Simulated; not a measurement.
# Dielectric response of GaP (110) films, part 3 of 3

Wanted: ε of zincblende GaP (110) by finite fields on slabs, and the band edges against the vacuum where run.

Plane-wave DFT, PBE, built-in PAW (the session's first sound run).

So far, gap on the k-mesh (eV): step 2 (relaxation, 10 atoms, units 5) 0.972; step 18 (single point, 24 atoms, units 12, field 0.05 V/Å) 1.03; step 19 (atoms held, 24 atoms, units 12, field -0.05 V/Å) 1.03; step 21 (relaxing in the field, 24 atoms, units 12, field 0.05 V/Å) 1.04; step 22 (field on, atoms free, 24 atoms, units 12, field -0.05 V/Å) 1.04.

## 25. Static ε from the series

This step: plane-wave DFT, PBE, built-in PAW; permittivity from the thickness series, atoms relaxed.

The same fit for the relaxed films. The nearer its slope lies to 1, the more ε hangs on small errors.

Numbers from this step:

- slope: 0.9224
- intercept of the fit: 2.128 Å
- ε of the interior: 12.88

Equivalent conductor thickness against distance between the outer atoms:

```
distance between the outer atoms (Å)  equivalent conductor thickness (Å)
                                8.26                                9.75
                               21.97                                22.4
```

By hand, from the thinnest and the thickest film: slope = (22.396 − 9.748) / (21.973 − 8.261) = 0.922, so ε = 1/(1 − 0.922) = 12.9. One nm of such a film has the capacitance of 3.9/12.9 = 0.30 nm of SiO₂ (its equivalent oxide thickness).

## 26. The bulk crystal

This step: plane-wave DFT, PBE, built-in PAW.

System of this step: zincblende GaP. It takes space group F-43m (No. 216, cubic). The conventional cell has a = 5.450 Å, b = 5.450 Å, c = 5.450 Å, α = 90.00°, β = 90.00°, γ = 90.00°. Nearest to Ga lie 4 P at 2.36 Å. Nearest to P lie 4 Ga at 2.36 Å. Farther neighbours are not listed.

Band edges are better read in the bulk than in a thin slab, where confinement and surface states shift them. The bulk run gives them against its mean potential.

input.yaml

```yaml
crystal:
  lattice:
    - [0.0, 2.725, 2.725]
    - [2.725, 0.0, 2.725]
    - [2.725, 2.725, 0.0]
  atoms:
    - { symbol: Ga, position: [0.0, 0.0, 0.0] }
    - { symbol: P, position: [0.25, 0.25, 0.25] }
kpoints:
  mp_grid: { grid: [10, 10, 10] }
  band_path: { path: [VBM, CBM], npoints: 1 }
hamiltonian:
  xc: pbe
scf:
  occupations: { method: fixed }
  convergence: { dr2_threshold: 1.0e-09 }
output:
  eigenvalues: true
checkpoint:
  write: bulk.run
  compress: false
  write_wavefunctions: false
```

Launch:

```sh
> dft run input.yaml --threads 8 --pin off --max-ram 12288MiB --backend cpu --events-out ev --progress --plain --runs-dir out
```

Wall time 0.95 s (8 threads of Arm Neoverse V2, shared host); peak memory 0.34 GiB.

This step gave:

- gap on the k-mesh: 1.605 eV
- gap along the path: 1.592 eV
- smallest direct gap along the path: 1.831 eV
- gap, the smaller of path and mesh: 1.592 eV

The gap is 1.59 eV.

## 27. Band edges against the vacuum, levels PBE

This step: plane-wave DFT, PBE, built-in PAW; band edges against the vacuum, bulk levels by PBE.

System of this step: GaP (110), 12 units. The cell holds 24 atoms: 12 Ga and 12 P. Its edges and angles: a = 3.854 Å, b = 5.450 Å, c = 39.196 Å, α = 90.0°, β = 90.0°, γ = 90.0°. It derives from GaP (zincblende GaP). Vacuum lies along c.

The averaged potential in the middle of the thickest slab ties the bulk's levels to the vacuum level.

align.yaml

```yaml
surface:
  bulk: { run: bulk.run }
  slab: { run: end12.run, axis: 3 }
  face: plus
  period: 1.92687
```

Launch:

```sh
> dft align-bands align.yaml -- --threads 8 --pin off
```

Elapsed: 0.06 s, on 8 threads.

This step gave:

```yaml
ionisation_energy: 5.110 eV
electron_affinity: 3.518 eV
slab_level_shift: -0.1102 eV
```

Check by hand: ionisation energy less affinity, 5.11 − (3.52) = 1.59 eV, is the bulk gap at this level.

The program warns that the averaged potential varies by 0.10 eV in the slab's middle, which these edges carry as an error.

## 28. The bulk with HSE06, k-mesh 6×6×6

This step: plane-wave DFT, HSE06, built-in PAW.

System of this step: zincblende GaP. Symmetry: F-43m, No. 216, cubic system. Conventional cell: a = 5.450 Å, b = 5.450 Å, c = 5.450 Å, α = 90.00°, β = 90.00°, γ = 90.00°. Ga has 4 P at 2.36 Å nearest. P has 4 Ga at 2.36 Å nearest. Farther neighbours are not listed.

A hybrid functional removes part of the gap error, and is affordable in the small bulk cell.

input.yaml, the sections that differ from step 26:

```yaml
kpoints:
  mp_grid: { grid: [6, 6, 6] }
hamiltonian:
  xc: hse06
scf:
  occupations: { method: fixed }
  convergence: { dr2_threshold: 1.0e-08 }
checkpoint:
  write: bulk-hse.run
  compress: false
  write_wavefunctions: false
# crystal, output: as in step 26
```

Launch:

```sh
> dft run input.yaml --threads 8 --pin off --max-ram 12288MiB --backend cpu --events-out ev --progress --plain --runs-dir out
```

It took 2.7 s on 8 threads; peak memory 1.2 GiB; 15 s of CPU time.

Numbers from this step:

```
gap on the k-mesh : 2.289 eV
```

The gap is 2.29 eV.

## 29. Band edges against the vacuum, levels HSE06

This step: plane-wave DFT, PBE, built-in PAW; band edges against the vacuum, bulk levels by HSE06.

System of this step: GaP (110), 12 units. The cell holds 24 atoms: 12 Ga and 12 P. Its edges and angles: a = 3.854 Å, b = 5.450 Å, c = 39.196 Å, α = 90.0°, β = 90.0°, γ = 90.0°. It derives from GaP (zincblende GaP). Vacuum lies along c.

The same line-up with the hybrid's levels.

align.yaml

```yaml
surface:
  bulk: { run: bulk.run, levels_from: { run: bulk-hse.run } }
  slab: { run: end12.run, axis: 3 }
  face: plus
  period: 1.92687
```

Launch:

```sh
> dft align-bands align.yaml -- --threads 8 --pin off
```

The job ended after 0.07 s (8 threads).

This step gave:

```
ionisation energy : 5.542 eV
electron affinity : 3.253 eV
```

Check by hand: ionisation energy less affinity, 5.54 − (3.25) = 2.29 eV, is the bulk gap at this level.

The program warns that the averaged potential varies by 0.10 eV in the slab's middle, which these edges carry as an error.

## 30. Varying the input

This step: plane-wave DFT, PBE, built-in PAW.

System of this step: GaP (110), 5 units. The cell holds 10 atoms: 5 Ga and 5 P. Its edges and angles: a = 3.854 Å, b = 5.450 Å, c = 25.707 Å, α = 90.0°, β = 90.0°, γ = 90.0°. It derives from GaP (zincblende GaP). Vacuum lies along c.

A run with a changed input: it repeats the earlier run at 0.05 V/Å, 5 units with efield.dipole_correction from true to false.

input.yaml

```yaml
crystal:
  lattice:
    - [3.85373196, 0.0, 0.0]
    - [0.0, 5.45, 0.0]
    - [0.0, 0.0, 25.7074639149]
  atoms:
    - { symbol: Ga, position: [0.5, 0.5501887073, 0.3635895297] }
    - { symbol: P, position: [0.0, 0.761957409, 0.3393379472] }
    - { symbol: Ga, position: [0.0, -0.0247747348, 0.4210707271] }
    - { symbol: P, position: [0.5, 0.2289459076, 0.4240515642] }
    - { symbol: Ga, position: [0.5, 0.4808343768, 0.4999999998] }
    - { symbol: P, position: [0.0, 0.7365311024, 0.5000000012] }
    - { symbol: Ga, position: [0.0, -0.0247747432, 0.5789292722] }
    - { symbol: P, position: [0.5, 0.2289458975, 0.5759484377] }
    - { symbol: Ga, position: [0.5, 0.5501886883, 0.636410469] }
    - { symbol: P, position: [0.0, 0.761957389, 0.660662052] }
kpoints:
  mp_grid: { grid: [8, 6, 1] }
hamiltonian:
  xc: pbe
scf:
  occupations: { method: fixed }
  convergence: { dr2_threshold: 1.0e-10 }
efield:
  axis: 3
  dipole_correction: false
  ramp_position: 0.97
  ramp_width: 0.06
  amplitude: 0.05
output:
  write_potential: true
  write_density: true
  volumetric_format: npy
```

Launch:

```sh
> dft run input.yaml --threads 8 --pin off --max-ram 12288MiB --backend cpu --events-out ev --progress --plain --runs-dir out
```

The job ended after 10 s (8 threads; peak memory 1.7 GiB).

```
                     quantity  this run  earlier run  difference
dipole along the normal (e·Å)   0.08874      0.05564       0.033
       gap on the k-mesh (eV)    0.9705       0.9715     -0.0010
```

With the dipole correction off, the periodic images add a field of their own to the typed one.

What moves beyond 0.01 in its unit (for the dipole 0.5 % and 5e-5 e·Å): dipole along the normal (+0.0331 e·Å).

These numbers are not those of the isolated slab.

## 31. The same run with other settings: efield.amplitude = -0.2

Another changed input: it repeats the earlier run at 0.05 V/Å, 5 units with efield.amplitude from 0.05 to -0.2.

input.yaml, as its differences from that of step 30:

```diff
@@ -25,6 +25,6 @@
   axis: 3
-  dipole_correction: false
+  dipole_correction: true
   ramp_position: 0.97
   ramp_width: 0.06
-  amplitude: 0.05
+  amplitude: -0.2
 output:
```

Run time: 11 s. Hardware: 8 threads; peak memory 1.7 GiB; 89 s of CPU time.

Numbers from this step:

- gap on the k-mesh: 0.9617 eV
- dipole along the normal: -0.2226 e·Å

```
                     quantity  this run  earlier run  difference
dipole along the normal (e·Å)   -0.2226      0.05564       -0.28
       gap on the k-mesh (eV)    0.9617       0.9715     -0.0098
```

The applied field differs between the two, so the dipoles differ in any case.

## 32. Results

* electronic ε from the thickness series: 10.7
* static ε from the thickness series: 12.9
* local electronic ε, middle of 12 units: 10.7
* ionisation energy, levels by PBE: 5.11 eV
* electron affinity, levels by PBE: 3.52 eV
* ionisation energy, levels by HSE06: 5.54 eV
* electron affinity, levels by HSE06: 3.25 eV

The films give an electronic ε of 10.7 and a static ε of 12.9. The slope of the series and the field inside the thickest film give 10.7 and 10.7, in agreement. Ions raise ε from 10.7 to 12.9. The static value rests on two thicknesses alone. HSE06 levels deepen the valence edge by 0.43 eV on the same PBE surface dipole. The alignment warns that the averaged potential still varies by 0.10 eV in the slab's middle, which the band edges carry as an error. The in-plane lattice constants are held at typed bulk values. Semilocal functionals tend to overestimate the electronic ε a little.

Computed beside measured:

| quantity | measured | PBE, slope of the films |
| --- | --- | --- |
| static dielectric constant (static dielectric constant (paper prints symbol eps_inf but compares it with its static value)) | 11.147 | 12.88 (+15.6 %) |

Measured values from arxiv:2105.06662 (2021).

How well it matches: The static dielectric constant is off by +15.6 %: fair agreement. The grades are ours: good and fair within 10 and 25 % for the static dielectric constant. For static dielectric constant the calculation has a static lattice, without zero-point motion or thermal motion.

[Logs are printed without paths, hosts, clocks, repeated set-up lines and the standing remarks that a program may print on its own settings, such as how far it seeks lower states.]

[Hosts, paths, dates, database ids (printed as entryN), source tags and the programs' standing remarks are cut or masked in the printed files.]

[Maps of the electrostatic potential energy from the program leave out the sawtooth potential of an applied field or a dipole correction, so their vacuum need not be flat; planar profiles and work functions include it.]
